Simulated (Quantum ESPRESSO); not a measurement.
## CdS (Hawleyite): heat capacity C_V against temperature, fitted and tested on a withheld row

System: CdS (Hawleyite), 1 Cd and 1 S in the cell, space group F-43m. Cell as run: a = 4.074, b = 4.074, c = 4.074 Å, angles 60.0, 60.0, 60.0°, 2 atoms. From the study “CdS (Hawleyite): interpolated phonons against the q mesh”.

Method: DFT LDA, scalar-relativistic, plane waves, GBRV ultrasoft pseudopotentials (Quantum ESPRESSO 7.5). Settings shared by all rows: cutoff 40 Ry, 8×8×8 k-mesh, fixed occupations, 4×4×4 q-mesh, acoustic sum rule “simple”, DOS mesh 14×14×14. These are harmonic frequencies at zero temperature: anharmonic shifts and linewidths and thermal expansion are left out.

Harmonic thermodynamic functions per atom, summed over the density of states scaled to three modes an atom; melting is ignored.

Computed values, one withheld:

```
temperature (K)  heat capacity C_V (J/mol-atom/K)
              0                              0.00
             50                              8.61
            100                             14.69
            200                             20.98
            300                             23.00
            400                             23.81
            500                                 ?
            600                             24.42
            700                             24.56
            800                             24.65
            900                             24.71
           1000                             24.75
```

Q: Fit the rows given and predict the heat capacity C_V at temperature = 500 K.

**Law.** At high temperature the harmonic heat capacity approaches 3R as C_V = 3R (1 − Θ²/20T² + b/T⁴), a parabola in 1/T², with Θ the second-moment Debye temperature. Only rows above 0.85 × 3R are used. In symbols, C_V = c0 + c1 w + c2 w², w = 10⁴/T², with heat capacity C_V in J/mol-atom/K.

**Fit.** Least squares on 7 rows gives c0 = 24.9401, c1 = -18.9363 and c2 = 13.3057.

```
temperature (K)         w  computed     fit  computed − fit
            300   0.11111     23.00  23.000           0.000
            400    0.0625     23.81  23.809           0.001
            600  0.027778     24.42  24.424          -0.004
            700  0.020408     24.56  24.559           0.001
            800  0.015625     24.65  24.647           0.003
            900  0.012346     24.71  24.708           0.002
           1000      0.01     24.75  24.752          -0.002
```

The intercept, 24.94, stands against 3R = 24.94 J/(mol K). From the linear term, Θ = √(−20 × 10⁴ c1 / c0) = 390 K.

**Prediction.** At temperature = 500 K, w = 0.04, so the law predicts 24.204 J/mol-atom/K. The computed value is 24.20 J/mol-atom/K, within one unit of its last digit of the prediction. The row lies between fitted rows, so this is an interpolation. The miss is of the size of the rounding of the printed values.

Measured cost of this study's runs, whether or not they are used above (LDA, CdS, 2 atoms, k-mesh 8×8×8, cutoff 40 Ry), on shared hosts:

| program | run | q-mesh | hardware | wall time |
| --- | --- | --- | --- | --- |
| Quantum ESPRESSO's pw.x | SCF | – | 4 MPI ranks of Intel Xeon Platinum 8581C at 2.10GHz (Emerald Rapids) | 4.3 s |
| Quantum ESPRESSO's ph.x | phonons by linear response | 4×4×4 | 4 MPI ranks of Intel Xeon Platinum 8581C at 2.10GHz (Emerald Rapids) | 20 min |
| Quantum ESPRESSO's matdyn.x | phonon density of states | 4×4×4 | 1 thread of Intel Xeon Platinum 8581C at 2.10GHz (Emerald Rapids) | 2 s |

Each time is that of one step. Some steps read the files of earlier runs, which need not all be listed here.

[Host names and launcher messages were left out of these logs when they were recorded.]

[Logs are printed without paths, hosts, clocks, repeated set-up lines and the standing remarks that a program may print on its own settings, such as how far it seeks lower states.]

[Hosts, paths, dates, database ids (printed as entryN), source tags and the programs' standing remarks are cut or masked in the printed files.]
